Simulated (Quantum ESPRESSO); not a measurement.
# Magnetic state of MnB from several starts, part 2 of 2

A self-consistent run ends on one state, which hangs on the start. Several orders of MnB are started in Quantum ESPRESSO and their energies compared.

Quantum ESPRESSO 7.5; PBE; plane waves with GBRV 1.5 PBE potentials, no spin-orbit coupling.

So far, absolute magnetization (μB): step 2 (run 1, typed as ferro ++++) 8.68; step 3 (run 2 (antiferro +−−+)) 6.18.

## (4) Run 3, typed as antiferro +−+−

pw.in reads:

```
&CONTROL
  calculation = 'scf'
  prefix = 'pwscf'
  outdir = './tmp'
  pseudo_dir = './pseudo'
  disk_io = 'nowf'
/
&SYSTEM
  ibrav = 0
  celldm(1) = 8
  nat = 8
  ntyp = 3
  ecutwfc = 40
  ecutrho = 280
  nbnd = 48
  occupations = 'smearing'
  smearing = 'fd'
  degauss = 0.00367493
  nspin = 2
  starting_magnetization(1) = 0.2333
  starting_magnetization(2) = -0.2333
  starting_magnetization(3) = 0
/
&ELECTRONS
  conv_thr = 1.6d-08
  electron_maxstep = 150
  mixing_beta = 0.3
/
ATOMIC_SPECIES
Mn1    54.9380 mn_pbe_v1.5.uspp.F.UPF
Mn2    54.9380 mn_pbe_v1.5.uspp.F.UPF
B      10.8100 b_pbe_v1.4.uspp.F.UPF
CELL_PARAMETERS alat
   1.3141112951810    0.0000000000000    0.0000000000000
   0.0000000000000    0.7031789017615    0.0000000000000
   0.0000000000000    0.0000000000000    0.9796441802839
ATOMIC_POSITIONS crystal
Mn1     0.1758800000    0.2500000000    0.1208300000
Mn2     0.3241200000    0.7500000000    0.6208300000
Mn1     0.6758800000    0.2500000000    0.3791700000
Mn2     0.8241200000    0.7500000000    0.8791700000
B       0.0341000000    0.2500000000    0.6128000000
B       0.4659000000    0.7500000000    0.1128000000
B       0.5341000000    0.2500000000    0.8872000000
B       0.9659000000    0.7500000000    0.3872000000
K_POINTS automatic
6 10 8 0 0 0
```

Launch:

```sh
$ OMP_NUM_THREADS=1 mpirun -n 4 pw.x -nk 4 -in pw.in > pw.out
```

Output:

```text
     [... lines left out ...]
Program PWSCF v.7.5 starts
     [... lines left out ...]
     number of atoms/cell      =            8
     [... lines left out ...]
     number of electrons       =        72.00
     number of Kohn-Sham states=           48
     kinetic-energy cutoff     =      40.0000  Ry
     charge density cutoff     =     280.0000  Ry
     scf convergence threshold =      1.6E-08
     [... lines left out ...]
      4 Sym. Ops. (no inversion) found ( 3 have fractional translation)
     [... lines left out ...]
     number of k points=   120  Fermi-Dirac smearing, width (Ry)=  0.0037
     [... lines left out ...]
     iteration # 15     ecut=    40.00 Ry     beta= 0.30
     [... lines left out ...]
     Magnetic moment per site  (integrated on atomic sphere of radius R)
     atom   1 (R=0.213)  charge= 12.6558  magn=  1.5992
     atom   2 (R=0.213)  charge= 12.6558  magn= -1.5992
     atom   3 (R=0.213)  charge= 12.6558  magn=  1.5992
     atom   4 (R=0.213)  charge= 12.6558  magn= -1.5992
     atom   5 (R=0.175)  charge=  1.4411  magn=  0.0115
     atom   6 (R=0.175)  charge=  1.4411  magn= -0.0115
     atom   7 (R=0.175)  charge=  1.4411  magn=  0.0115
     atom   8 (R=0.175)  charge=  1.4411  magn= -0.0115
     [... lines left out ...]
     the Fermi energy is    17.0353 ev
!    total energy              =    -870.64266231 Ry
     estimated scf accuracy    <          8.7E-09 Ry
     smearing contrib. (-TS)   =      -0.00410789 Ry
     [... lines left out ...]
     total magnetization       =    -0.00 Bohr mag/cell
     absolute magnetization    =     7.22 Bohr mag/cell
     convergence has been achieved in  15 iterations
```

The job ended after 2.3 min (4 MPI ranks of Intel Xeon Platinum 8259CL at 2.50GHz (Skylake/Cascade Lake), shared host; peak memory 0.77 GiB).

Spin moment in the atom's sphere by atom:

| atom | spin moment in the atom's sphere (μB) |
| --- | --- |
| Mn1 | 1.60 |
| Mn2 | -1.60 |
| Mn3 | 1.60 |
| Mn4 | -1.60 |
| B5 | 0.01 |
| B6 | -0.01 |
| B7 | 0.01 |
| B8 | -0.01 |

This step gave:

| Quantity | Value |
| --- | --- |
| smearing term TS | 0.05589 eV |
| magnetization | 0 μB |
| absolute magnetization | 7.223 μB |
| final state | antiferromagnetic |

## (5) Run 4, typed as antiferro ++−−

Edit pw.in of step 4 so:

```diff
@@ -38,4 +38,4 @@
 Mn1     0.1758800000    0.2500000000    0.1208300000
-Mn2     0.3241200000    0.7500000000    0.6208300000
-Mn1     0.6758800000    0.2500000000    0.3791700000
+Mn1     0.3241200000    0.7500000000    0.6208300000
+Mn2     0.6758800000    0.2500000000    0.3791700000
 Mn2     0.8241200000    0.7500000000    0.8791700000
```

Output:

```text
     [... lines left out ...]
Program PWSCF v.7.5 starts
     [... lines left out ...]
     number of atoms/cell      =            8
     [... lines left out ...]
     number of electrons       =        72.00
     number of Kohn-Sham states=           48
     kinetic-energy cutoff     =      40.0000  Ry
     charge density cutoff     =     280.0000  Ry
     scf convergence threshold =      1.6E-08
     [... lines left out ...]
      4 Sym. Ops. (no inversion) found ( 3 have fractional translation)
     [... lines left out ...]
     number of k points=   120  Fermi-Dirac smearing, width (Ry)=  0.0037
     [... lines left out ...]
     iteration # 16     ecut=    40.00 Ry     beta= 0.30
     [... lines left out ...]
     Magnetic moment per site  (integrated on atomic sphere of radius R)
     atom   1 (R=0.213)  charge= 12.6589  magn=  1.5734
     atom   2 (R=0.213)  charge= 12.6589  magn=  1.5734
     atom   3 (R=0.213)  charge= 12.6589  magn= -1.5743
     atom   4 (R=0.213)  charge= 12.6589  magn= -1.5743
     atom   5 (R=0.175)  charge=  1.4389  magn= -0.0177
     atom   6 (R=0.175)  charge=  1.4389  magn= -0.0177
     atom   7 (R=0.175)  charge=  1.4389  magn=  0.0178
     atom   8 (R=0.175)  charge=  1.4389  magn=  0.0178
     [... lines left out ...]
     the Fermi energy is    17.0872 ev
!    total energy              =    -870.64770184 Ry
     estimated scf accuracy    <       0.00000002 Ry
     smearing contrib. (-TS)   =      -0.00485625 Ry
     [... lines left out ...]
     total magnetization       =    -0.00 Bohr mag/cell
     absolute magnetization    =     7.12 Bohr mag/cell
     convergence has been achieved in  16 iterations
```

Wall time 2.4 min (4 MPI ranks); peak memory 0.77 GiB.

Read from the output:

```
smearing term TS       : 0.06607 eV
magnetization          : 0 μB
absolute magnetization : 7.121 μB
final state            : antiferromagnetic
largest moment         : 1.574 μB
```

## (6) Run 5, typed as ferri +++−

Edit pw.in of step 5 so:

```diff
@@ -14,3 +14,3 @@
   ecutrho = 280
-  nbnd = 48
+  nbnd = 52
   occupations = 'smearing'
@@ -39,3 +39,3 @@
 Mn1     0.3241200000    0.7500000000    0.6208300000
-Mn2     0.6758800000    0.2500000000    0.3791700000
+Mn1     0.6758800000    0.2500000000    0.3791700000
 Mn2     0.8241200000    0.7500000000    0.8791700000
```

Output:

```text
     [... lines left out ...]
Program PWSCF v.7.5 starts
     [... lines left out ...]
     number of atoms/cell      =            8
     [... lines left out ...]
     number of electrons       =        72.00
     number of Kohn-Sham states=           52
     kinetic-energy cutoff     =      40.0000  Ry
     charge density cutoff     =     280.0000  Ry
     scf convergence threshold =      1.6E-08
     [... lines left out ...]
      2 Sym. Ops. (no inversion) found ( 1 have fractional translation)
     [... lines left out ...]
     number of k points=   156  Fermi-Dirac smearing, width (Ry)=  0.0037
     [... lines left out ...]
     iteration # 91     ecut=    40.00 Ry     beta= 0.30
     [... lines left out ...]
     Magnetic moment per site  (integrated on atomic sphere of radius R)
     atom   1 (R=0.213)  charge= 12.6628  magn=  1.9160
     atom   2 (R=0.213)  charge= 12.6632  magn=  1.9157
     atom   3 (R=0.213)  charge= 12.6632  magn=  1.9160
     atom   4 (R=0.213)  charge= 12.6629  magn=  1.9159
     atom   5 (R=0.175)  charge=  1.4380  magn= -0.0716
     atom   6 (R=0.175)  charge=  1.4396  magn= -0.0717
     atom   7 (R=0.175)  charge=  1.4396  magn= -0.0717
     atom   8 (R=0.175)  charge=  1.4380  magn= -0.0716
     [... lines left out ...]
     the Fermi energy is    16.9731 ev
!    total energy              =    -870.69736718 Ry
     estimated scf accuracy    <          7.4E-09 Ry
     smearing contrib. (-TS)   =      -0.00207298 Ry
     [... lines left out ...]
     total magnetization       =     7.71 Bohr mag/cell
     absolute magnetization    =     8.68 Bohr mag/cell
     convergence has been achieved in  91 iterations
```

It took 19 min on 4 MPI ranks; peak memory 0.91 GiB.

Numbers from this step:

```yaml
smearing_term_ts: 0.02820 eV
magnetization: 7.707 μB
absolute_magnetization: 8.675 μB
final_state: ferromagnetic
largest_moment: 1.916 μB
```

The typed signs were not kept.

## (7) Run 6, typed as no spin polarisation

pw.in reads:

```
&CONTROL
  calculation = 'scf'
  prefix = 'pwscf'
  outdir = './tmp'
  pseudo_dir = './pseudo'
  disk_io = 'nowf'
/
&SYSTEM
  ibrav = 0
  celldm(1) = 8
  nat = 8
  ntyp = 2
  ecutwfc = 40
  ecutrho = 280
  nbnd = 48
  occupations = 'smearing'
  smearing = 'fd'
  degauss = 0.00367493
/
&ELECTRONS
  conv_thr = 1.6d-08
  electron_maxstep = 150
  mixing_beta = 0.3
/
ATOMIC_SPECIES
Mn     54.9380 mn_pbe_v1.5.uspp.F.UPF
B      10.8100 b_pbe_v1.4.uspp.F.UPF
CELL_PARAMETERS alat
   1.3141112951810    0.0000000000000    0.0000000000000
   0.0000000000000    0.7031789017615    0.0000000000000
   0.0000000000000    0.0000000000000    0.9796441802839
ATOMIC_POSITIONS crystal
Mn      0.1758800000    0.2500000000    0.1208300000
Mn      0.3241200000    0.7500000000    0.6208300000
Mn      0.6758800000    0.2500000000    0.3791700000
Mn      0.8241200000    0.7500000000    0.8791700000
B       0.0341000000    0.2500000000    0.6128000000
B       0.4659000000    0.7500000000    0.1128000000
B       0.5341000000    0.2500000000    0.8872000000
B       0.9659000000    0.7500000000    0.3872000000
K_POINTS automatic
6 10 8 0 0 0
```

Output:

```text
     [... lines left out ...]
Program PWSCF v.7.5 starts
     [... lines left out ...]
     number of atoms/cell      =            8
     [... lines left out ...]
     number of electrons       =        72.00
     number of Kohn-Sham states=           48
     kinetic-energy cutoff     =      40.0000  Ry
     charge density cutoff     =     280.0000  Ry
     scf convergence threshold =      1.6E-08
     [... lines left out ...]
      8 Sym. Ops., with inversion, found ( 6 have fractional translation)
     [... lines left out ...]
     number of k points=   120  Fermi-Dirac smearing, width (Ry)=  0.0037
     [... lines left out ...]
     iteration # 12     ecut=    40.00 Ry     beta= 0.30
     [... lines left out ...]
     the Fermi energy is    17.0573 ev
!    total energy              =    -870.62198495 Ry
     estimated scf accuracy    <          5.1E-09 Ry
     smearing contrib. (-TS)   =      -0.00697625 Ry
     [... lines left out ...]
     convergence has been achieved in  12 iterations
```

Elapsed: 59 s, on 4 MPI ranks; peak memory 0.55 GiB.

This step gave:

| Property | Result |
| --- | --- |
| smearing term TS | 0.09492 eV |
| final state | non-magnetic (no spin polarisation) |

## (8) Energies of the orders

An order is kept where moments of 0.15 μB or more survive with the typed signs; meshes match where a doubled cell samples the same k points as the first cell.

Orders:

| start | final state | typed order kept | energy over the lowest (meV a seeded atom) | largest site moment (μB) | net moment (μB a cell of the first run) | mesh matched | CPU time (s) |
| --- | --- | --- | --- | --- | --- | --- | --- |
| ferro ++++ | ferromagnetic | yes | 0.001629 | 1.916 | 7.707 | yes | 497.9 |
| antiferro +--+ | antiferromagnetic | yes | 182.1 | 1.381 | 0 | yes | 831.3 |
| antiferro +-+- | antiferromagnetic | yes | 186.1 | 1.599 | 0 | yes | 552.4 |
| antiferro ++-- | antiferromagnetic | yes | 168.9 | 1.574 | 0.001817 | yes | 583.7 |
| ferri +++- | ferromagnetic | no | 0 | 1.916 | 7.707 | yes | 4577 |
| no spin polarisation | non-magnetic | - | 256.4 | 0 | 0 | yes | 235.5 |

## (9) Summary of results

```json
{
 "lowest state found": "ferromagnetic (from ferro ++++ and ferri +++-)",
 "largest site moment": "1.92 μB",
 "next state with moments": "antiferromagnetic, 169 meV a seeded atom higher",
 "state without moments": "256 meV a seeded atom higher"
}
```

What this shows: 1 start left the typed signs, so such an energy belongs to the state reached, not the one typed. Only these 6 starts were compared; other wavevectors, canted and longer-period orders were not.

[Logs and program files are shortened in this print: banners, set-up blocks, solver, clock and traceback lines can be left out without a mark of their own.]

[Logs are printed without paths, hosts, clocks, repeated set-up lines and the standing remarks that a program may print on its own settings, such as how far it seeks lower states.]

[Hosts, paths, dates, database ids (printed as entryN), source tags and the programs' standing remarks are cut or masked in the printed files.]

[Where a cell is said to come from a database of computed structures, the database is the Materials Project.]
